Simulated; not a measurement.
# Charge state −1 of Te_N in AlN (P6_3mc), part 2 of 2

One charge state (−1) of a substitutional impurity in AlN (P6_3mc), run in a cell of 72 host atoms with 1 N taken out and 1 Te put in.

Plane-wave PAW DFT, r2SCAN; relaxation and single points of a defect supercell at fixed charge in a uniform background.

So far: Set-up; Relaxing the atoms, r2SCAN.

**2. Relaxing the atoms, r2SCAN (continued)**

Level of this step: plane-wave PAW DFT, r2SCAN; relaxation of all atoms of a defect supercell at fixed charge in a uniform background; PAW set soft_1.

Relaxation path:

```csv
step,energy less that of the first step (eV),largest force component (eV/Å)
1,0.0000,18.3229
2,-10.7726,7.8371
3,-16.0013,3.7955
4,-17.8446,0.7047
5,-18.1636,0.8463
6,-18.4068,0.9148
7,-17.6758,3.2243
8,-18.6076,0.5765
9,-18.6394,0.2297
10,-18.6480,0.0740
11,-18.6491,0.0289
12,-18.6494,0.0070
```

Relaxation step 7 was tried and not accepted.

The atoms that moved most (Å, from the sites as typed, ahead of the random displacement, the mean shift of all atoms taken out):

```csv
atom,dx,dy,dz,length
Al26,0.002,-0.603,0.235,0.647
Al33,0.002,0.000,-0.613,0.613
Al58,0.333,0.243,0.166,0.444
Al34,-0.336,0.236,0.168,0.444
Al18,0.200,0.094,0.064,0.230
Al42,-0.199,0.094,0.061,0.229
N32,0.001,0.007,0.211,0.211
N28,0.004,-0.065,-0.167,0.179
```

The largest force component ends at 0.0070 eV/Å, within the tolerance of 0.02 eV/Å. The energy fell by 18.65 eV, counted from the randomly displaced start.

Neighbours of Te35 at the end:

```csv
atom,distance (Å)
Al34,2.390
Al58,2.395
Al33,2.461
Al26,2.467
N3,3.069
N27,3.077
N28,3.147
N59,3.152
Al37,3.154
N11,3.156
N36,3.174
N60,3.182
```

**3. Levels and charges at this geometry**

The relaxed structure is kept and the sampling changed to a 2×2×2 shifted mesh. This run also reports how far each state near the gap is spread.

The sampling is now a 2×2×2 shifted mesh.

qm1.point/input.yaml reads:

```yaml
crystal:
  checkpoint: "../qm1.relax.run"
  host: checkpoint
total_charge: -1
basis:
  ecutwfc: 500
  xc_grid: 2
hamiltonian:
  xc: r2scan
  pseudopotentials: { kind: paw, paw: { folder: soft_1 } }
kpoints:
  mp_grid: { grid: [2, 2, 2], shift: [0.5, 0.5, 0.5] }
scf:
  occupations: { method: fermi_dirac, width: 0.01 }
  max_iter: 60
output:
  forces: true
  eigenvalues: true
  charged_corrections:
    epsilon: [4.49, 4.49, 4.72]
    static_epsilon: [8.15, 8.15, 9.65]
    defect_position: [0.555556, 0.444444, 0.440398]
  eigenstates: { localisation: true }
  populations: true
  band_densities: [{ bands: [v1, v1] }, { bands: [c1, c1] }]
  write_density: true
  write_potential: true
  volumetric_format: npy
  elf: true
checkpoint:
  read: "../qm1.relax.run"
  write: "../qm1.point.run"
  compress: false
  write_wavefunctions: false
  write_every: 100000
```

Run with:

```sh
$ dft run input.yaml --threads 4 --pin off --max-ram 7536MiB --backend cpu --events-out ev --progress --plain --runs-dir out
```

Numbers of over 12 decimals in the logs are rounded to 6 here.

The program printed:

```text
[...]
crystal.checkpoint: the structure is that of <dir>, a `relax` run, at its step 12: its result, under r2scan at a charge of -1 e; 72 atoms read, 0 with a starting moment; crystal.structure_sha256 for this input is
[...]
Crystal: 72 atoms, lattice volume = 748.907 Å³
Basis set: ecut = 500 eV, 18913 PW (Γ), exchange–correlation on 144×144×150 points (8 copies of the dense FFT grid, shifted against one another)
Bands: 222, of which v1, the nominal top of the filled ones, is band 150 counted from 1 (149 counted from 0)
Symmetry: 1 space group operations
[...]
k-points: 4 of 8 (time reversal used)
[...]
SCF iter   6: F=-40013.418323 eV  HF=-40013.418323 eV  |F-HF|=4.38e-9  |Δ(HF+E_count)|=   3.49e-8  Δρ=3.46e-6  dr2=6.56e-8  dr2_τ=6.59e-9  ethr=3.33e-11  ⟨swp⟩=12.8  Hψ=7118  notcnv=0
SCF 1 converged in 6 iterations: F = -40013.418323 eV  dr2 = 6.56e-8
[...]
SCF converged after 6 iterations
Free energy (F): -40013.418323 eV
[...]
Internal energy: -40013.418323 eV  (E = F + TS)
E sigma→0 (E₀):  -40013.418323 eV
Fermi energy:    12.076119 eV
[...]
--- Forces (eV/Å), atoms counted from 1 ---
  atom   1  Al     0.00980751    -0.02894309    -0.00215945
  atom   2  Al    -0.01510399     0.00184892    -0.03113283
  atom   3  N      0.00105612    -0.03691111    -0.00700158
  [... 7 atoms left out ...]
  atom  11  N      0.04669054    -0.00626408     0.03167909
  [... 14 atoms left out ...]
  atom  26  Al     0.01014208     0.04785087    -0.02356940
  atom  27  N     -0.01722053    -0.00209408     0.07842023
  [... 5 atoms left out ...]
  atom  33  Al     0.03545104    -0.01067403    -0.02799002
  atom  34  Al    -0.02470321     0.00709131    -0.03350412
  atom  35  Te     0.07186797     0.02792561     0.02726121
  [... 1 atom left out ...]
  atom  37  Al     0.02733298    -0.01222814    -0.00207273
  [... 20 atoms left out ...]
  atom  58  Al    -0.06479003    -0.00793129    -0.03546339
  atom  59  N      0.04769069    -0.02358905    -0.01713784
  [... 13 atoms left out ...]
  max |Σ_I F_I| component: 4.37e-2 eV/Å
[...]
F Makov-Payne    = n/a  (the rows are of the electrons' constant alone; dft place-levels tells what screens the charge)
[...]
--- Band table (eV) ---
[...]
[... further k-points left out ...]
--- Löwdin populations: 72 sites ---
  site symbol       q [e]
     0     Al      1.8683
     1     Al      1.8654
     2      N      6.0971
  [... 7 atoms left out ...]
    10      N      6.0830
  [... 14 atoms left out ...]
    25     Al      2.4020
    26      N      6.0969
  [... 5 atoms left out ...]
    32     Al      2.0428
    33     Al      2.0652
    34     Te     15.8403
  [... 1 atom left out ...]
    36     Al      1.8866
  [... 20 atoms left out ...]
    57     Al      2.0641
    58      N      6.0829
  [... 13 atoms left out ...]
  spilling = 0.008681 (of n_electrons = 300.000000)
--- Band densities, each state counted as filled ---
  window                                       electrons  max residual (eV)  cut levels
  bands: [v1, v1]                               2.000000            8.9e-10           0
  bands: [c1, c1]                               2.000000             8.2e-5           0
```

It took 89 s on 4 threads of Arm Neoverse V1, shared host; peak memory 4 GiB; 5.7 min of CPU time.

In the SCF lines HF is the Harris–Foulkes energy and dr2 the Hartree energy of the density residual, in eV; the loop may stop once dr2 is under the threshold and the program's other checks hold. Hψ counts applications of the Hamiltonian.

Under r2SCAN at a 2×2×2 shifted mesh the largest force component on this structure is 0.12 eV/Å, so it isn't at rest in these settings.

States next to the filling edge at the first k-point, on the run's own zero (eigenstates.tsv). The participation number counts the atoms that a state is spread over, of 72; bands count from 0.

```csv
spin,band,energy (eV),occupation,participation,largest share on,share
both,144,6.972,2.00,21.9,N3,0.12
both,145,7.115,2.00,29.5,N19,0.07
both,146,7.765,2.00,8.3,Te35,0.30
both,147,7.864,2.00,8.7,Te35,0.30
both,148,8.175,2.00,6.8,Te35,0.28
both,149,11.420,2.00,9.5,Al26,0.23
both,150,12.924,0.00,37.9,Al34,0.08
both,151,13.066,0.00,50.4,Al58,0.07
both,152,13.235,0.00,41.0,Al34,0.08
both,153,13.287,0.00,63.4,Te35,0.03
both,154,13.458,0.00,64.6,Al53,0.03
```

Under r2SCAN at the first k-point of a 2×2×2 shifted mesh, the highest filled state is spread over 10 of 72 atoms, and the lowest empty one, 1.50 eV above it, is spread over 38 of 72 atoms.

Valence electrons by atom (Löwdin), nearest atoms first, with the excess over far atoms of the same element, which can also hold differences between inequivalent host sites (the log counts sites from 0):

```csv
atom,distance from the centre (Å),electrons,excess
Te35,0.10,15.840,-
Al58,2.33,2.064,0.173
Al34,2.33,2.065,0.174
Al33,2.51,2.043,0.152
Al26,2.53,2.402,0.511
Al37,3.10,1.887,-0.004
N59,3.14,6.083,0.003
N27,3.15,6.097,0.017
```

Smooth density of the highest filled band in the ac plane at fractional y = 0.444, through the centre, with atoms of Al and N and Te within 0.45 Å of it.

Values in units of 1e-3 Å⁻³, 13 rows by 16 columns, each cell a mean:
```
0.1 0.0 0.4 1.2 0.3 0.0 0.0 0.4 4.5 5.2 0.5 0.0 0.0 0.2 1.2 0.5
0.1 0.1 0.1 0.3 0.3 0.2 0.1 0.2 2.3 2.6 0.3 0.1 0.1 0.3 0.3 0.1
0.1 0.1 0.1 0.1 0.1 0.1 0.3 0.9 0.7 0.7 1.0 0.4 0.1 0.1 0.1 0.1
0.1 0.1 0.1 0.0 0.0 0.1 0.3 0.8 0.8 0.8 0.9 0.3 0.1 0.0 0.0 0.1
0.1 0.1 0.0 0.0 0.0 0.2 0.4 0.4 0.6 0.6 0.5 0.4 0.2 0.1 0.0 0.0
0.1 0.1 0.1 0.0 0.1 0.3 0.2 0.2 0.5 0.5 0.3 0.2 0.3 0.2 0.0 0.0
0.2 0.2 0.6 1.0 1.5 0.5 0.1 0.2 0.4 0.4 0.2 0.1 0.4 1.5 1.0 0.7
0.1 0.1 1.2 3.3 2.1 0.2 0.1 0.1 0.4 0.3 0.1 0.1 0.2 1.9 3.4 1.4
0.0 0.0 0.2 0.4 0.1 0.1 0.1 0.1 0.3 0.3 0.1 0.1 0.1 0.1 0.4 0.2
0.2 0.2 0.1 0.0 0.1 0.2 0.1 0.1 0.2 0.2 0.1 0.1 0.2 0.1 0.0 0.1
0.4 0.4 0.2 0.1 0.0 0.1 0.1 0.0 0.1 0.1 0.0 0.1 0.1 0.0 0.1 0.2
1.4 1.5 0.6 0.1 0.0 0.0 0.0 0.2 0.6 0.7 0.2 0.0 0.0 0.0 0.1 0.5
0.7 0.7 0.2 0.2 0.1 0.0 0.1 0.2 0.6 0.7 0.2 0.1 0.0 0.1 0.2 0.2
```
Columns run along a (9.3 Å), rows up along c (10.0 Å). Atoms in or near the plane, at fractional coordinates: Al at (0.22, 0.25), N at (0.22, 0.44), Al at (0.22, 0.75), N at (0.22, 0.94), Al at (0.56, 0.19), Te at (0.55, 0.44), Al at (0.56, 0.75), N at (0.56, 0.95), Al at (0.89, 0.25), N at (0.89, 0.44), Al at (0.89, 0.75), N at (0.89, 0.94).

Smooth density of the lowest empty band in the ac plane at fractional y = 0.444, through the centre, with atoms of Al and N and Te within 0.45 Å of it.

Ten steps, logarithmic in the rise over the least value, from '0' (0.01 × 1e-2 Å⁻³) to '9' (4.86 × 1e-2 Å⁻³), each cell a mean:
```
11124554233236774133224563
22225764123147985123125774
34323552123224652233114642
55542111123443224443101124
66554100123454345543100145
65554100012444334431001135
43343222100122223210012234
11223454200112221000035542
23213555311112221110245542
34322455421211111111345543
44421123322211001122232212
44445663222110001111135654
33357997421001100011258986
10135776321111211111246764
11123542211211111222223442
33344432111221112222233444
44445432211121122222333344
33333111100111112111222123
10121111100010001100111112
00001111100121111100112221
00000111111344444321122221
11000012233455555443332211
11100012344444444444432100
11111122344322332344422211
```
Columns run along a (9.3 Å), rows up along c (10.0 Å). Atoms in or near the plane, at fractional coordinates: Al at (0.22, 0.25), N at (0.22, 0.44), Al at (0.22, 0.75), N at (0.22, 0.94), Al at (0.56, 0.19), Te at (0.55, 0.44), Al at (0.56, 0.75), N at (0.56, 0.95), Al at (0.89, 0.25), N at (0.89, 0.44), Al at (0.89, 0.75), N at (0.89, 0.94).

Valence density in the ac plane at fractional y = 0.444, through the centre, with atoms of Al and N and Te within 0.45 Å of it. It is the smooth field of the valence electrons, not physical close to the nuclei.

Ten steps, logarithmic in the rise over the least value, from '_' (0 e/Å³) to '@' (15 e/Å³), each cell a mean:
```
::....--++****++--....::==******==::....::==******==
::....--++****++--....::--++****==::....::==******==
..__..::==++++==::..__..::==++==--..____..--++++++--
______..::----::..______..::::::..______..::------::
..__........................____....................
..::::..________..::::::..______....::::::..______..
::--::::..____..::::::::..______..::::::::..______::
::--::::..____..::::::::....____..::::::::....__..::
..::::....______..........________..........______..
......____________________......____________________
..____............____....::::::::....____..........
......::--====--::....::--==++==--::......::======::
::..::--++****++--....::==##@@%%++--::..::==******==
::....--++****++--....::++%%@@@@**--::..::==******==
..__..::==++++==::__..::--**%%##==::..__..--++++++--
______..::----::..____..::--====--..______..----::..
______..........______....::::::::..______..........
..::....________............................______..
::--::::..____..::::::::..______..::::::::..______::
::----::..____..::::::::..______..::::::::....__..::
::::::....____....::::::..______....::::....______..
........__________........................__________
..____............____....::::::....______..........
..__..::--====--::..__..::==++==--::..__..::--==--::
```
Columns run along a (9.3 Å), rows up along c (10.0 Å). Atoms in or near the plane, at fractional coordinates: Al at (0.22, 0.25), N at (0.22, 0.44), Al at (0.22, 0.75), N at (0.22, 0.94), Al at (0.56, 0.19), Te at (0.55, 0.44), Al at (0.56, 0.75), N at (0.56, 0.95), Al at (0.89, 0.25), N at (0.89, 0.44), Al at (0.89, 0.75), N at (0.89, 0.94).

From the caveats of place-levels on the r2SCAN run of this state at a 2×2×2 shifted mesh, each cut to its opening words:

- charge −1: its alignment with the host at atomic sites is doubtful: the mean over the far sites moves by +0.1271 eV from their farther parts to their nearer, more than [...]
- charge −1: its sublattices stand up to 0.0150 Å off the host's, which by the two runs' forces adds about +0.01 eV to its energy against the host's, and moves the band [...]

**4. Results**

```json
{"charge": "−1", "total moment": "none, the run has no spin polarisation", "energy gained in the first finished relaxation of this state as set up": "18.65 eV, from the randomly displaced start", "largest displacement from the ideal sites": "0.65 Å", "neighbours of Te35": "Al 2.39, Al 2.39, Al 2.46, Al 2.47, N 3.07, N 3.08 Å", "move of Te35 off its site": "0.10 Å", "highest filled state at the first k-point": "spread over 10 of 72 atoms", "lowest empty state at the first k-point": "1.50 eV above it, spread over 38 of 72 atoms"}
```

In words: At charge −1 the cell relaxes by 18.65 eV from its start (a figure that depends in part on that start) in its first finished relaxation; after the last one (r2SCAN) atoms stand up to 0.65 Å from the ideal sites; at the first k-point the highest filled state is spread over 10 of 72 atoms and the lowest empty one lies 1.50 eV above it. place-levels (r2SCAN) holds charge −1 at 0 μB, and puts (0/−1) at 4.89 eV above the valence top, with a gap of 4.88 eV. The energy fell by 18.649 eV from the randomly displaced start; against the sites as typed, Al26 ends farthest off, by 0.65 Å, once the mean shift is taken out. Against a neutral run at the same places, place-levels reads the difference in charge as narrow (1.00 Å where it is widest against the cell, wide from 1.40 Å); the carrier so read can be that of either run. Limits: r2SCAN makes the gap too small and tends to spread out bound carriers; spin–orbit coupling, which can matter with heavy atoms, is left out; force components of up to 0.12 eV/Å remain in a run at the final settings.

[Logs are printed without paths, hosts, clocks, repeated set-up lines and the standing remarks that a program may print on its own settings, such as how far it seeks lower states.]

[Hosts, paths, dates, database ids (printed as entryN), source tags and the programs' standing remarks are cut or masked in the printed files.]

[A defect's name tells the site on which it was built; relaxed atoms can leave that site.]

[For some hosts the program warned that the k-mesh of the response run may be too coarse for force constants and the static dielectric constant; such warnings are not shown here.]
